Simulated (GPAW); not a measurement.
**Energy-loss spectra of TiC at finite momentum**

What would EELS show for TiC at finite q? The cell comes from an older database entry, whose edges can differ from later determinations, mostly by under a per cent.

Method: DFT, PBE, plane-wave PAW (GPAW data sets), scalar-relativistic, RPA, finite momentum transfer, in GPAW 26.7.0.

This is a report of a sequence of runs, with most program output left out.

The database entry behind the starting cell differs from later determinations by our own check (0.1 to 0.3 % short, probably kX units), so it need not match the best structure at ambient conditions.

## Step 1: The structure

Symmetry: Fm-3m, No. 225, cubic system. The conventional cell has a = 4.319 Å, b = 4.319 Å, c = 4.319 Å, α = 90.00°, β = 90.00°, γ = 90.00°. Ti has 6 C at 2.16 Å nearest. Nearest to C lie 6 Ti at 2.16 Å. Farther neighbours are not listed.

## Step 2: Ground state

The self-consistent density comes first; it also tells whether there is a gap, which decides the occupations and the need for a Drude term.

This step: DFT, PBE, plane-wave PAW (GPAW data sets), scalar-relativistic, ground state (GPAW 26.7.0).

Contents of gs.py:

```python
from ase import Atoms
from ase.dft.bandgap import bandgap
from gpaw import GPAW, PW, FermiDirac

atoms = Atoms(['Ti', 'C'],
              cell=[[0.000000000000, 2.159300000000, 2.159300000000],
                    [2.159300000000, 0.000000000000, 2.159300000000],
                    [2.159300000000, 2.159300000000, 0.000000000000]],
              scaled_positions=[[0.000000000000, 0.000000000000, 0.000000000000],
                                [0.500000000000, 0.500000000000, 0.500000000000]],
              pbc=[True, True, True])
atoms.calc = GPAW(mode=PW(500), xc='PBE', kpts={'size': (11, 11, 11), 'gamma': True},
                  occupations=FermiDirac(0.05), maxiter=150, txt='gs.txt')
print('energy (eV)', atoms.get_potential_energy())
print('Fermi level (eV)', atoms.calc.get_fermi_level())
print('valence electrons', atoms.calc.get_number_of_electrons())
print('gap (eV)', bandgap(atoms.calc, output=None)[0])
print('direct gap (eV)', bandgap(atoms.calc, direct=True, output=None)[0])
atoms.calc.write('gs.gpw')
```

On the command line:

```bash
$ OMP_NUM_THREADS=1 python gs.py
```

The job ended after 8.6 s (1 thread of Arm Neoverse V1, shared host; peak memory 0.13 GiB).

This step gave:

```
energy       : -17.49 eV
Fermi energy : 10.38 eV
electrons    : 16
```

There are states at the Fermi level within the smearing, so the occupations stay smeared.

## Step 3: Bands for the response

At the fixed density, many empty bands are solved on the mesh of the response, since the spectrum sums over them.

This step: DFT, PBE, plane-wave PAW (GPAW data sets), scalar-relativistic, bands at fixed density (GPAW 26.7.0).

Contents of nscf.py:

```python
from ase.dft.bandgap import bandgap
from gpaw import GPAW, FermiDirac

calc = GPAW('gs.gpw').fixed_density(kpts={'size': (18, 18, 18), 'gamma': True}, nbands=34, convergence={'bands': 28},
                                    occupations=FermiDirac(0.05), txt='nscf.txt')
print('gap (eV)', bandgap(calc, output=None)[0])
print('direct gap (eV)', bandgap(calc, direct=True, output=None)[0])
print('top band over the Fermi level (eV)', min(calc.get_eigenvalues(kpt=k)[27] for k in range(len(calc.get_ibz_k_points()))) - calc.get_fermi_level())
calc.write('full.gpw', mode='all')
```

On the command line:

```bash
$ OMP_NUM_THREADS=1 python nscf.py
```

Wall time 48 s (1 thread); peak memory 0.22 GiB.

## Step 4: Loss at finite momentum

The inverse dielectric function at finite momentum is what electrons and inelastic X-rays measure.

This step: DFT, PBE, plane-wave PAW (GPAW data sets), scalar-relativistic, RPA, finite momentum transfer (GPAW 26.7.0).

Contents of eels.py:

```python
import numpy as np
from gpaw.response.df import DielectricFunction

df = DielectricFunction('full.gpw', frequencies={'type': 'nonlinear', 'domega0': 0.03, 'omega2': 8},
                        ecut=60,
                        eta=0.2,
                        nbands=28,
                        txt='df.txt')
for i, q_c in enumerate([[0.0555555556, 0.0000000000, 0.0000000000], [0.1111111111, 0.0000000000, 0.0000000000], [0.1666666667, 0.0000000000, 0.0000000000], [0.2222222222, 0.0000000000, 0.0000000000], [0.3333333333, 0.0000000000, 0.0000000000], [0.3888888889, 0.0000000000, 0.0000000000]]):
    df.get_eels_spectrum(xc='RPA', q_c=np.array(q_c), filename=f'eels_{i}.csv')
```

On the command line:

```bash
$ OMP_NUM_THREADS=1 python eels.py
```

Wall time 2 min (1 thread); peak memory 0.23 GiB.

This step gave:

```
centre of weight of the strongest loss peak in the window : 24.43 eV
```

The loss function −Im 1/ε(q,E) has structure finer than the step of the table below, so its rows give means over 2 eV, whole bins alone (the curve runs from 0 to 36 eV). Peaks (eV: height): q = 0.14 Å⁻¹ 11.6: 0.721, 23.7: 2.22, 25.9: 2.14; q = 0.28 Å⁻¹ 11.6: 0.711, 23.7: 2.11, 26.1: 2.11; q = 0.42 Å⁻¹ 11.8: 0.680, 23.9: 2.00; q = 0.56 Å⁻¹ 11.9: 0.643, 26.3: 1.91; q = 0.84 Å⁻¹ 12.0: 0.679, 25.3: 1.66.

The momentum lies along (-0.58, 0.58, 0.58); sum at mesh points, not converged in k. Table of loss function −Im 1/ε(q,E) by energy loss; means over each step:

| energy loss (eV) | q = 0.14 Å⁻¹ | q = 0.28 Å⁻¹ | q = 0.42 Å⁻¹ | q = 0.56 Å⁻¹ | q = 0.84 Å⁻¹ | q = 0.98 Å⁻¹ |
| --- | --- | --- | --- | --- | --- | --- |
| 2 | 0.0446 | 0.0405 | 0.0335 | 0.0265 | 0.0148 | 0.0116 |
| 4 | 0.0730 | 0.0682 | 0.0639 | 0.0606 | 0.0566 | 0.0534 |
| 6 | 0.108 | 0.109 | 0.108 | 0.102 | 0.0889 | 0.0901 |
| 8 | 0.157 | 0.157 | 0.157 | 0.156 | 0.148 | 0.135 |
| 10 | 0.214 | 0.206 | 0.198 | 0.189 | 0.182 | 0.183 |
| 12 | 0.555 | 0.557 | 0.559 | 0.555 | 0.533 | 0.512 |
| 14 | 0.426 | 0.455 | 0.498 | 0.548 | 0.601 | 0.590 |
| 16 | 0.610 | 0.567 | 0.525 | 0.477 | 0.418 | 0.408 |
| 18 | 0.787 | 0.785 | 0.754 | 0.712 | 0.587 | 0.518 |
| 20 | 0.817 | 0.848 | 0.860 | 0.858 | 0.825 | 0.794 |
| 22 | 1.52 | 1.42 | 1.28 | 1.16 | 0.997 | 0.935 |
| 24 | 2.00 | 1.96 | 1.87 | 1.70 | 1.19 | 0.978 |
| 26 | 1.88 | 1.88 | 1.85 | 1.81 | 1.61 | 1.40 |
| 28 | 0.957 | 1.02 | 1.06 | 1.12 | 1.26 | 1.29 |
| 30 | 0.369 | 0.414 | 0.444 | 0.474 | 0.539 | 0.584 |
| 32 | 0.276 | 0.304 | 0.328 | 0.357 | 0.438 | 0.492 |
| 34 | 0.397 | 0.397 | 0.405 | 0.418 | 0.477 | 0.519 |

## Step 5: Loss with ALDA

The adiabatic LDA kernel adds short-range exchange and correlation to the response; in crystals it binds no excitons.

This step: DFT, PBE, plane-wave PAW (GPAW data sets), scalar-relativistic, linear-response TDDFT with the ALDA kernel, finite momentum transfer (GPAW 26.7.0).

eels.py, as its differences from that of step 4:

```diff
@@ -9,2 +9,2 @@
 for i, q_c in enumerate([[0.0555555556, 0.0000000000, 0.0000000000], [0.1111111111, 0.0000000000, 0.0000000000], [0.1666666667, 0.0000000000, 0.0000000000], [0.2222222222, 0.0000000000, 0.0000000000], [0.3333333333, 0.0000000000, 0.0000000000], [0.3888888889, 0.0000000000, 0.0000000000]]):
-    df.get_eels_spectrum(xc='RPA', q_c=np.array(q_c), filename=f'eels_{i}.csv')
+    df.get_eels_spectrum(xc='ALDA', q_c=np.array(q_c), filename=f'eels_{i}.csv')
```

On the command line:

```bash
$ OMP_NUM_THREADS=1 python eels.py
```

Wall time 1.9 min (1 thread); peak memory 0.35 GiB.

Read-outs, printed or worked out from the files:

* centre of weight of the strongest loss peak in the window: 24.17 eV

The loss function −Im 1/ε(q,E) has structure finer than the step of the table below, so its rows give means over 2 eV, whole bins alone (the curve runs from 0 to 36 eV). Peaks (eV: height): q = 0.14 Å⁻¹ 11.6: 0.735, 23.7: 2.15; q = 0.28 Å⁻¹ 11.6: 0.722, 23.7: 2.04; q = 0.42 Å⁻¹ 11.6: 0.692, 23.7: 1.96; q = 0.56 Å⁻¹ 11.8: 0.651, 24.8: 1.88; q = 0.84 Å⁻¹ 12.0: 0.709, 25.1: 1.72.

The momentum lies along (-0.58, 0.58, 0.58); sum at mesh points, not converged in k. The loss function −Im 1/ε(q,E) by energy loss; means over each step:

| energy loss (eV) | q = 0.14 Å⁻¹ | q = 0.28 Å⁻¹ | q = 0.42 Å⁻¹ | q = 0.56 Å⁻¹ | q = 0.84 Å⁻¹ | q = 0.98 Å⁻¹ |
| --- | --- | --- | --- | --- | --- | --- |
| 2 | 0.0447 | 0.0407 | 0.0340 | 0.0273 | 0.0157 | 0.0126 |
| 4 | 0.0731 | 0.0685 | 0.0647 | 0.0621 | 0.0599 | 0.0576 |
| 6 | 0.108 | 0.109 | 0.109 | 0.105 | 0.0942 | 0.0970 |
| 8 | 0.160 | 0.160 | 0.161 | 0.162 | 0.158 | 0.147 |
| 10 | 0.223 | 0.215 | 0.207 | 0.200 | 0.197 | 0.202 |
| 12 | 0.556 | 0.562 | 0.572 | 0.579 | 0.578 | 0.567 |
| 14 | 0.414 | 0.441 | 0.484 | 0.536 | 0.606 | 0.606 |
| 16 | 0.593 | 0.567 | 0.533 | 0.492 | 0.439 | 0.432 |
| 18 | 0.746 | 0.748 | 0.727 | 0.699 | 0.606 | 0.549 |
| 20 | 0.816 | 0.846 | 0.866 | 0.875 | 0.864 | 0.842 |
| 22 | 1.62 | 1.51 | 1.36 | 1.22 | 1.05 | 0.987 |
| 24 | 1.94 | 1.92 | 1.86 | 1.73 | 1.26 | 1.04 |
| 26 | 1.73 | 1.75 | 1.73 | 1.70 | 1.58 | 1.43 |
| 28 | 0.853 | 0.911 | 0.943 | 0.986 | 1.11 | 1.15 |
| 30 | 0.322 | 0.362 | 0.386 | 0.409 | 0.457 | 0.496 |
| 32 | 0.267 | 0.289 | 0.311 | 0.341 | 0.423 | 0.477 |
| 34 | 0.406 | 0.399 | 0.406 | 0.418 | 0.466 | 0.502 |

The centre of weight of the strongest loss peak goes from 24.4 to 24.2 eV, at about the same cost with the bands' step included (this step alone took 1.9 min, against 2 min).

## Step 6: Results

```yaml
centre_of_weight_of_the_strongest_loss_peak_in_the_window: 24.4 eV
centre_of_weight_of_the_strongest_loss_peak_in_the_window: 24.2 eV
```

What this shows: The centre of weight of the loss peak moves in “loss with ALDA” (-1 %). At q = 0.14 Å⁻¹ the loss function has distinct maxima near 11.6 eV, 18.0 eV, 23.8 eV and 25.9 eV. Loss at finite momentum: the centre of weight of the main loss peak, taken over the points above half height, moves from 24.4 eV at q = 0.14 Å⁻¹ to 25.6 eV at 0.84 Å⁻¹. Loss with ALDA: the centre of weight of the main loss peak, taken over the points above half height, moves from 24.2 eV at q = 0.14 Å⁻¹ to 25.2 eV at 0.84 Å⁻¹. Heights and fine structure depend on the k-mesh and the broadening typed. The window ends at 36 eV, and stronger loss can lie above it. 

[Machine, clock and banner lines and Python warnings are left out of the logs.]

[Logs are printed without paths, hosts, clocks, repeated set-up lines and the standing remarks that a program may print on its own settings, such as how far it seeks lower states.]

[Hosts, paths, dates, database ids (printed as entryN), source tags and the programs' standing remarks are cut or masked in the printed files.]
